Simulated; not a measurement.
# K7RbCl8 (K on 88 % of the Rb sites, one arrangement): spectral function in the small cell's zone, part 3 of 3

How much of the parent's band structure survives the second element in K7RbCl8 (K on 88 % of the Rb sites, one arrangement)?

DFT, LDA, plane-wave PAW, default files, scalar-relativistic.

So far, gap on the k-mesh (eV): step 3 (effective bands) 5.13.

The structure was built from a prototype and need not be the compound's stable phase.

## 5. Before relaxation

System of this step: K7RbCl8. Symmetry: Pm-3m, No. 221, cubic system. Conventional cell: a = 7.295 Å, b = 7.295 Å, c = 7.295 Å, α = 90.00°, β = 90.00°, γ = 90.00°. Nearest to K lie 8 Cl at 3.16 Å. K has 8 Cl at 3.16 Å nearest. Rb has 8 Cl at 3.16 Å nearest. Nearest to Cl lie 7 K at 3.16 Å and 1 Rb at 3.16 Å. It derives from RbCl. How the cell was made: substitutional alloy; site: Rb; solute: K; fraction 0.875; sites picked by the rule 'random', which a small cell need not show; lattice typed at the start. Farther neighbours and most contacts between anions are not listed.

The unrelaxed cell shows how much of the result comes from relaxation.

Input file input.yaml:

```yaml
crystal:
  lattice:
    - [7.2945, 0.0, 0.0]
    - [0.0, 7.2945, 0.0]
    - [0.0, 0.0, 7.2945]
  atoms:
    - { symbol: K, position: [0.0, 0.0, 0.0] }
    - { symbol: K, position: [0.0, 0.0, 0.5] }
    - { symbol: K, position: [0.0, 0.5, 0.0] }
    - { symbol: K, position: [0.0, 0.5, 0.5] }
    - { symbol: Rb, position: [0.5, 0.0, 0.0] }
    - { symbol: K, position: [0.5, 0.0, 0.5] }
    - { symbol: K, position: [0.5, 0.5, 0.0] }
    - { symbol: K, position: [0.5, 0.5, 0.5] }
    - { symbol: Cl, position: [0.25, 0.25, 0.25] }
    - { symbol: Cl, position: [0.25, 0.25, 0.75] }
    - { symbol: Cl, position: [0.25, 0.75, 0.25] }
    - { symbol: Cl, position: [0.25, 0.75, 0.75] }
    - { symbol: Cl, position: [0.75, 0.25, 0.25] }
    - { symbol: Cl, position: [0.75, 0.25, 0.75] }
    - { symbol: Cl, position: [0.75, 0.75, 0.25] }
    - { symbol: Cl, position: [0.75, 0.75, 0.75] }
kpoints:
  mp_grid: { grid: [4, 4, 4] }
scf:
  occupations: { method: fermi_dirac, width: 0.02 }
  n_extra_bands: 20
hamiltonian:
  xc: lda
  pseudopotentials: { kind: paw }
output:
  forces: true
  stress: true
  efg: { contact_densities: true }
  dos:
    projected: true
    de: 0.05
    e_range: [-30, 12]
    method: { smearing: { sigma: 0.1, scheme: gaussian } }
  eigenstates:
    kpoints:
      - [0.0, 0.0, 0.0]
      - [0.0, 0.16666667, 0.0]
      - [0.0, 0.33333333, 0.0]
      - [0.0, 0.5, 0.0]
      - [0.0, -0.33333333, 0.0]
      - [0.0, -0.16666667, 0.0]
      # [... 31 more points ...]
      - [0.0, 0.0, 0.33333333]
      - [0.0, 0.0, 0.16666667]
    e_range: [-12.0, 8.0]
    unfold: { supercell_matrix: [[2, 0, 0], [0, 2, 0], [0, 0, 2]] }
```

Launch:

```sh
> dft run input.yaml --threads 8 --pin off --max-ram 12288MiB --backend cpu --events-out ev --progress --plain --runs-dir out
```

Numbers of over 12 decimals in the logs are rounded to 6 here.

Output:

```text
[...]
Crystal: 16 atoms, lattice volume = 388.138 Å³
Basis set: ecut = 420 eV, 7521 PW (Γ)
Bands: 84, of which v1, the nominal top of the filled ones, is band 64 counted from 1 (63 counted from 0)
Symmetry: 48 space group operations
[...]
k-points: 10 of 64
[...]
SCF iter   1: F=—  HF=-22028.372279 eV  |F-HF|=—  |Δ(HF+E_count)|=         —  Δρ=7.43e-3  dr2=2.12e-1  ethr=1.77e-3  ⟨swp⟩=11.7  Hψ=4776  notcnv=0  defer=2
[...]
SCF iter   6: F=-22028.302001 eV  HF=-22028.302001 eV  |F-HF|=1.25e-8  |Δ(HF+E_count)|=   5.85e-7  Δρ=3.55e-6  dr2=4.73e-8  ethr=7.81e-11  ⟨swp⟩=10.1  Hψ=4729  notcnv=0
SCF 1 converged in 6 iterations: F = -22028.302001 eV  dr2 = 4.73e-8
[...]
SCF converged after 6 iterations
Free energy (F): -22028.302001 eV
[...]
Internal energy: -22028.302001 eV  (E = F + TS)
E sigma→0 (E₀):  -22028.302001 eV
Fermi energy:    5.948671 eV
[...]
--- Forces (eV/Å), atoms counted from 1 ---
  atom   1  K      0.00000000     0.00000000    -0.00000000
  atom   2  K      0.00000000    -0.00000000     0.00000000
  atom   3  K      0.00000000    -0.00000000     0.00000000
  atom   4  K     -0.00000000    -0.00000000     0.00000000
  atom   5  Rb     0.00000000     0.00000000    -0.00000000
  atom   6  K      0.00000000    -0.00000000     0.00000000
  atom   7  K     -0.00000000     0.00000000     0.00000000
  atom   8  K      0.00000000     0.00000000     0.00000000
  atom   9  Cl    -0.08080824     0.08080824     0.08080824
  atom  10  Cl    -0.08080824     0.08080824    -0.08080824
  atom  11  Cl    -0.08080824    -0.08080824     0.08080824
  atom  12  Cl    -0.08080824    -0.08080824    -0.08080824
  atom  13  Cl     0.08080824     0.08080824     0.08080824
  atom  14  Cl     0.08080824     0.08080824    -0.08080824
  atom  15  Cl     0.08080824    -0.08080824     0.08080824
  atom  16  Cl     0.08080824    -0.08080824    -0.08080824
  max |Σ_I F_I| component: 9.71e-17 eV/Å
--- Stress (GPa, compression-positive) ---
        0.265852       0.000000       0.000000
        0.000000       0.265852       0.000000
        0.000000       0.000000       0.265852
  P = ⅓ Tr σ = 0.2659 GPa (2.659 kbar)
[...]
atom   1  K  V_zz =    +0.104846   η = 0.0000   by run symmetry: allowed
            electrostatic potential = -2064.941718 V   contact ρ = 34516.933238 e/Å³
  atom   2  K  V_zz =    -0.028126   η = 0.0000   by run symmetry: allowed
            electrostatic potential = -2064.965843 V   contact ρ = 34516.924568 e/Å³
  atom   3  K  V_zz =    -0.028126   η = 0.0000   by run symmetry: allowed
            electrostatic potential = -2064.965843 V   contact ρ = 34516.924568 e/Å³
  atom   4  K  V_zz =    -0.000000   η = 0.0000   by run symmetry: forbidden
            electrostatic potential = -2064.995727 V   contact ρ = 34516.941064 e/Å³
  atom   5  Rb V_zz =    +0.000000   η = 0.0000   by run symmetry: forbidden
            electrostatic potential = -5305.573239 V   contact ρ = 360324.888326 e/Å³
  atom   6  K  V_zz =    +0.104846   η = 0.0000   by run symmetry: allowed
            electrostatic potential = -2064.941718 V   contact ρ = 34516.933238 e/Å³
  atom   7  K  V_zz =    +0.104846   η = 0.0000   by run symmetry: allowed
            electrostatic potential = -2064.941718 V   contact ρ = 34516.933238 e/Å³
  atom   8  K  V_zz =    -0.028126   η = 0.0000   by run symmetry: allowed
            electrostatic potential = -2064.965843 V   contact ρ = 34516.924568 e/Å³
  atom   9  Cl V_zz =    -0.581048   η = 0.0000   by run symmetry: allowed
            electrostatic potential = -1775.433885 V   contact ρ = 23904.111509 e/Å³
  atom  10  Cl V_zz =    -0.581048   η = 0.0000   by run symmetry: allowed
            electrostatic potential = -1775.433885 V   contact ρ = 23904.111509 e/Å³
  atom  11  Cl V_zz =    -0.581048   η = 0.0000   by run symmetry: allowed
            electrostatic potential = -1775.433885 V   contact ρ = 23904.111509 e/Å³
  atom  12  Cl V_zz =    -0.581048   η = 0.0000   by run symmetry: allowed
            electrostatic potential = -1775.433885 V   contact ρ = 23904.111509 e/Å³
  atom  13  Cl V_zz =    -0.581048   η = 0.0000   by run symmetry: allowed
            electrostatic potential = -1775.433885 V   contact ρ = 23904.111509 e/Å³
  atom  14  Cl V_zz =    -0.581048   η = 0.0000   by run symmetry: allowed
            electrostatic potential = -1775.433885 V   contact ρ = 23904.111509 e/Å³
  atom  15  Cl V_zz =    -0.581048   η = 0.0000   by run symmetry: allowed
            electrostatic potential = -1775.433885 V   contact ρ = 23904.111509 e/Å³
  atom  16  Cl V_zz =    -0.581048   η = 0.0000   by run symmetry: allowed
            electrostatic potential = -1775.433885 V   contact ρ = 23904.111509 e/Å³
--- Band table (eV; the first three rows and the last of 10) ---
  k-point 0: bands = [... 60 lower, 3.1541, 3.3524, 3.3705, 3.3705, 8.5026, 9.1753, 9.1753, 9.3665, ... 16 higher]
  k-point 1: bands = [... 60 lower, 3.1432, 3.1432, 3.3097, 3.3224, 8.9265, 9.4421, 9.5018, 9.5390, ... 16 higher]
  k-point 2: bands = [... 60 lower, 3.1912, 3.2006, 3.2101, 3.2119, 9.8492, 9.8584, 9.8663, 9.9750, ... 16 higher]
  k-point 9: bands = [... 60 lower, 2.3247, 2.4789, 2.4789, 2.4789, 11.4685, 11.4717, 11.4717, 11.4717, ... 16 higher]
```

Run time: 11 s. Hardware: 8 threads of AMD EPYC 7B13 (Zen 3), shared host; peak memory 1.9 GiB; 80 s of CPU time.

Numbers from this step:

| Quantity | Value |
| --- | --- |
| free energy | -22028.3020 eV |
| Fermi energy | 5.949 eV |
| pressure | 0.2659 GPa |
| gap on the k-mesh | 5.132 eV |

A(k,E), total over k along the path and E. Zero: valence-band maximum.

Ten even steps from '_' (0.0 eV⁻¹) to '@' (3.7 eV⁻¹), each cell a mean:
```
____----------::::--==--______++..__________::..::..__....::
..====______::..__::..++==..++::________________________::__
++==__________::::______--++--____________________________::
--______________________..::________________________________
____________________________________________________________
____________________________________________________________
____________________________________________________________
____________________________________________________________
____________________________________________________________
______________....__________________________________________
@@%%++++++++::::::::--++%%@@@@++..__________..++++::____::::
__....____..--====++++--______==%%%%--__..====..____..--==++
____..::..::::........____________..**%%%%++--::::**##++::..
________..______________________________________..__________
____________________________________________________________
____________________________________________________________
____________________________________________________________
____________________________________________________________
____________________________________________________________
____________________________________________________________
................................______________......______..
____________________________________________________________
```
Columns: k along the path (Å⁻¹) from 0 to 6.51 (not evenly spaced); rows upwards: E (eV) from -9.12 to 7.61.

Peaks of A(k,E) at the labelled points: for each region the eleven nearest the zero at most, each over 6 % of that point's highest, and the highest may be left out; weight and spread sum the levels within three half widths or 0.3 eV, so near peaks share levels. Peaks of the spectral function:

| point | weight on | E (eV) | A (1/eV) | weight near the peak | rms spread of levels (eV) |
| --- | --- | --- | --- | --- | --- |
| Γ | total | -8.26 | 1.58 | 0.401 | 0 |
| Γ | total | -0.22 | 11.84 | 2.988 | 0.001 |
| Γ | total | 5.14 | 3.955 | 0.981 | 0 |
| Γ | total | 6 | 7.528 | 2.002 | 0.048 |
| X | total | -8.26 | 1.637 | 0.415 | 0 |
| X | total | -2.3 | 3.615 | 0.999 | 0.027 |
| X | total | -0.32 | 7.825 | 2.001 | 0.009 |
| X | total | 7.62 | 3.812 | 0.991 | 0.018 |
| M | total | -8.26 | 1.364 | 0.345 | 0 |
| M | total | -1.46 | 5.07 | 1.989 | 0.067 |
| M | total | -1.36 | 5.053 | 1.989 | 0.067 |
| M | total | 0 | 3.953 | 1.003 | 0.014 |
| M | total | 5.8 | 2.63 | 0.991 | 0.105 |
| M | total | 6.02 | 1.795 | 0.991 | 0.105 |
| M | total | 7.12 | 3.988 | 0.996 | 0 |
| R | total | -8.26 | 1.258 | 0.319 | 0 |
| R | total | -1.8 | 11.92 | 2.999 | 0 |

Edge weights, by row:

```csv
state (among the solved points),E (eV),k1,k2,k3,weight
valence top,0,0,0.5,0.5,0.333
valence top,0,0.5,0.5,0,0.333
valence top,0,0.5,0,0.5,0.333
conduction bottom,5.132,0,0,0,0.981
```

Levels are drawn here with a half width of 0.08 eV, so heights of A(k,E) don't compare between steps with other widths.

Side by side:

| quantity | this run | base run | difference |
| --- | --- | --- | --- |
| gap on the k-mesh (eV) | 5.1320 | 5.1279 | 0.00417 |

## 6. Other settings

This step: DFT, LDA, plane-wave PAW, default files, scalar-relativistic; changed: kpoints.mp_grid.grid = [6, 6, 6], scf.algorithm = "density_mixing".

Some settings are changed to see whether the read-outs move.

Input file input.yaml:

```yaml
crystal:
  lattice:
    - [7.2945, 0.0, 0.0]
    - [0.0, 7.2945, 0.0]
    - [0.0, 0.0, 7.2945]
  atoms:
    - { symbol: K, position: [0.0, 0.0, 0.0] }
    - { symbol: K, position: [0.0, 0.0, 0.5] }
    - { symbol: K, position: [0.0, 0.5, 0.0] }
    - { symbol: K, position: [0.0, 0.5, 0.5] }
    - { symbol: Rb, position: [0.5, 0.0, 0.0] }
    - { symbol: K, position: [0.5, 0.0, 0.5] }
    - { symbol: K, position: [0.5, 0.5, 0.0] }
    - { symbol: K, position: [0.5, 0.5, 0.5] }
    - { symbol: Cl, position: [0.2468637183, 0.2531362817, 0.2531362817] }
    - { symbol: Cl, position: [0.2468637183, 0.2531362817, 0.7468637183] }
    - { symbol: Cl, position: [0.2468637183, 0.7468637183, 0.2531362817] }
    - { symbol: Cl, position: [0.2468637183, 0.7468637183, 0.7468637183] }
    - { symbol: Cl, position: [0.7531362817, 0.2531362817, 0.2531362817] }
    - { symbol: Cl, position: [0.7531362817, 0.2531362817, 0.7468637183] }
    - { symbol: Cl, position: [0.7531362817, 0.7468637183, 0.2531362817] }
    - { symbol: Cl, position: [0.7531362817, 0.7468637183, 0.7468637183] }
kpoints:
  mp_grid: { grid: [6, 6, 6] }
scf:
  occupations: { method: fermi_dirac, width: 0.02 }
  n_extra_bands: 20
  algorithm: density_mixing
hamiltonian:
  xc: lda
  pseudopotentials: { kind: paw }
output:
  forces: true
  stress: true
  eigenstates:
    kpoints:
      - [0.0, 0.0, 0.0]
      - [0.0, 0.5, 0.0]
      - [0.5, 0.0, 0.0]
      - [-0.25, -0.25, 0.0]
      - [0.5, 0.5, 0.0]
      - [0.25, 0.25, 0.0]
      - [0.25, 0.25, 0.25]
      - [0.5, 0.5, 0.5]
      - [-0.25, -0.25, -0.25]
      - [-0.25, 0.0, -0.25]
      - [0.5, 0.0, 0.5]
      - [0.25, 0.0, 0.25]
      - [0.0, 0.0, 0.5]
    e_range: [-12.0, 8.0]
    unfold: { supercell_matrix: [[2, 0, 0], [0, 2, 0], [0, 0, 2]] }
```

Output:

```text
[...]
Crystal: 16 atoms, lattice volume = 388.138 Å³
Basis set: ecut = 420 eV, 7521 PW (Γ)
Bands: 84, of which v1, the nominal top of the filled ones, is band 64 counted from 1 (63 counted from 0)
Symmetry: 48 space group operations
[...]
k-points: 20 of 216
[...]
SCF iter   1: F=—  HF=-22028.389344 eV  |F-HF|=—  |Δ(HF+E_count)|=         —  Δρ=7.43e-3  dr2=2.12e-1  ethr=1.77e-3  ⟨swp⟩=11.7  Hψ=9493  notcnv=0  defer=13
[...]
SCF iter   6: F=-22028.318326 eV  HF=-22028.318326 eV  |F-HF|=7.29e-9  |Δ(HF+E_count)|=   5.26e-7  Δρ=3.78e-6  dr2=5.70e-8  ethr=7.81e-11  ⟨swp⟩=10.8  Hψ=9408  notcnv=0
SCF 1 converged in 6 iterations: F = -22028.318326 eV  dr2 = 5.70e-8
[...]
SCF converged after 6 iterations
Free energy (F): -22028.318326 eV
[...]
Internal energy: -22028.318326 eV  (E = F + TS)
E sigma→0 (E₀):  -22028.318326 eV
Fermi energy:    5.958589 eV
[...]
--- Forces (eV/Å), atoms counted from 1 ---
  atom   1  K      0.00000000     0.00000000     0.00000000
  atom   2  K      0.00000000    -0.00000000     0.00000000
  atom   3  K      0.00000000    -0.00000000    -0.00000000
  atom   4  K     -0.00000000    -0.00000000     0.00000000
  atom   5  Rb     0.00000000    -0.00000000    -0.00000000
  atom   6  K      0.00000000     0.00000000     0.00000000
  atom   7  K      0.00000000    -0.00000000     0.00000000
  atom   8  K      0.00000000    -0.00000000     0.00000000
  atom   9  Cl     0.02135087    -0.02135087    -0.02135087
  atom  10  Cl     0.02135087    -0.02135087     0.02135087
  atom  11  Cl     0.02135087     0.02135087    -0.02135087
  atom  12  Cl     0.02135087     0.02135087     0.02135087
  atom  13  Cl    -0.02135087    -0.02135087    -0.02135087
  atom  14  Cl    -0.02135087    -0.02135087     0.02135087
  atom  15  Cl    -0.02135087     0.02135087    -0.02135087
  atom  16  Cl    -0.02135087     0.02135087     0.02135087
  max |Σ_I F_I| component: 3.82e-17 eV/Å
--- Stress (GPa, compression-positive) ---
        0.231510      -0.000000       0.000000
       -0.000000       0.231510       0.000000
       -0.000000       0.000000       0.231510
  P = ⅓ Tr σ = 0.2315 GPa (2.315 kbar)
--- Band table (eV; the first three rows and the last of 20) ---
  k-point 0: bands = [... 60 lower, 3.1550, 3.3578, 3.3752, 3.3752, 8.5031, 9.1693, 9.1693, 9.3636, ... 16 higher]
  k-point 1: bands = [... 60 lower, 3.1500, 3.2131, 3.3416, 3.3531, 8.7043, 9.2939, 9.3198, 9.4368, ... 16 higher]
  k-point 2: bands = [... 60 lower, 3.1361, 3.1393, 3.2808, 3.2942, 9.2029, 9.5745, 9.7129, 9.7298, ... 16 higher]
  k-point 19: bands = [... 60 lower, 2.3801, 2.4664, 2.4664, 2.4664, 11.4483, 11.4483, 11.4483, 11.4700, ... 16 higher]
```

Run time: 8.4 s. Hardware: 8 threads; peak memory 1.8 GiB; 58 s of CPU time.

Numbers from this step:

```
free energy       : -22028.3183 eV
Fermi energy      : 5.959 eV
pressure          : 0.2315 GPa
gap on the k-mesh : 5.128 eV
```

A(k,E), total over k along the path and E. Zero: valence-band maximum.

Ten even steps from '0' (0.0 eV⁻¹) to '9' (5.1 eV⁻¹), each cell a mean:
```
03222130000000202012
03010114040000000000
50002001500000000002
30000000300000000000
00000000000000000000
00000000000000000000
00000000000000000000
00000000000000000000
00000000000000000000
00000000000000000000
94321136940000063001
01013441017203300023
00021100000395210941
00100000000000001000
00000000000000000000
00000000000000000000
00000000000000000000
00000000000000000000
00000000000000000000
00000000000000000000
00000000000000000000
00000000000000000000
```
Columns: k along the path (Å⁻¹) from 0 to 6.51 (not evenly spaced); rows upwards: E (eV) from -9.12 to 7.61.

Peaks of A(k,E) at the labelled points: for each region the eleven nearest the zero at most, each over 6 % of that point's highest, and the highest may be left out; weight and spread sum the levels within three half widths or 0.3 eV, so near peaks share levels. Peaks of the spectral function:

```csv
point,weight on,E (eV),A (1/eV),weight near the peak,rms spread of levels (eV)
Γ,total,-8.38,2.526,0.4,0
Γ,total,-0.22,18.78,2.973,0.006
Γ,total,5.12,6.222,0.978,0
Γ,total,5.98,11.6,1.998,0.054
X,total,-8.38,2.626,0.416,0
X,total,-2.32,5.215,0.993,0.024
X,total,-0.32,12.28,1.995,0.015
X,total,7.6,5.594,0.992,0.019
M,total,-8.38,2.175,0.344,0
M,total,-1.48,7.239,1.976,0.061
M,total,-1.36,7.025,1.976,0.061
M,total,0,6.004,0.994,0.013
M,total,5.8,3.866,0.991,0.112
M,total,6.02,2.488,0.991,0.112
M,total,7.1,6.333,0.993,0
R,total,-8.38,2.029,0.321,0
R,total,-1.8,18.3,2.979,0
```

Edge weights, by row:

```
state (among the solved points)  E (eV)   k1   k2   k3  weight
                    valence top       0    0  0.5  0.5   0.332
                    valence top       0  0.5  0.5    0   0.332
                    valence top       0  0.5    0  0.5   0.332
              conduction bottom   5.128    0    0    0   0.978
```

Levels are drawn here with a half width of 0.05 eV, so heights of A(k,E) don't compare between steps with other widths.

The two runs compared:

```csv
quantity,this run,base run,difference
gap on the k-mesh (eV),5.1279,5.1279,5.3e-6
```

The gap on the k-mesh moves by 0.00 eV at most against the base run, so this change doesn't matter for them.

## 7. Summary of results

- least gap of the main run, on its meshes and path: 5.13 eV
- valence top among the solved points: 0.00 eV, weight 0.33 at (0.00, 0.50, 0.50) of the small cell's zone
- conduction bottom among the solved points: 5.13 eV, weight 0.98 at (0.00, 0.00, 0.00) of the small cell's zone
- weight of the stored levels near the edges (6 eV each way at most) held by levels of under half a state: 24 %, in 5.1 levels a point
- strongest listed peak within 13 eV of the zero, at 1486.7 eV: 11.1 eV binding, mostly K 3p
- strongest listed peak within 13 eV of the zero, at 21.2 eV: 0.4 eV binding, mostly Cl 3p

**Reading.** In K7RbCl8 (K on 88 % of the Rb sites, one arrangement), 68 % of the unfolded weight of the stored levels near the edges (6 eV each way at most) lies in levels of weight 0.8 or more, which follow one band of the small cell, and 24 % in levels under 0.5; close or degenerate levels can share a band's weight without a visible splitting, and the cell has a gap of 5.13 eV. At 1486.7 eV the valence spectrum has its highest listed peaks within 13 eV at 8.4 eV (Rb 4p), 11.1 eV (K 3p) and 12.8 eV (Cl 3s). The shell named is the one with most of the intensity, cross sections included, not always the one with most states there. The Cl 3p share drops to 14 % at 40.8 eV: its radial node makes the dipole matrix element pass through a Cooper minimum near there. In the main run, from 1486.7 eV towards hard X-rays the Cl 3s share grows by 16 points, as its cross section falls more slowly with photon energy than those of the shells it gains on. With atoms on the ideal sites, the gap stays within 0.02 eV. The window's lower edge cuts through the K 3s line, so its counts, centres and shares of the area are artefacts of the cut. The spectra rest on a 4×4×4 mesh, so closely spaced maxima can be ripples of the mesh. Semilocal Kohn–Sham gaps are too small. Point labels of the unfolded spectra are those of the small cell's ideal zone; band tables of other cells use their own zones, and a strained cell shifts the points a little. One cell of 16 atoms and one direction of each star were sampled; over many such cells the split levels would merge into broadened bands.

[Logs are printed without paths, hosts, clocks, repeated set-up lines and the standing remarks that a program may print on its own settings, such as how far it seeks lower states.]

[Hosts, paths, dates, database ids (printed as entryN), source tags and the programs' standing remarks are cut or masked in the printed files.]

[Maps of the electrostatic potential energy from the program leave out the sawtooth potential of an applied field or a dipole correction, so their vacuum need not be flat; work functions include it.]
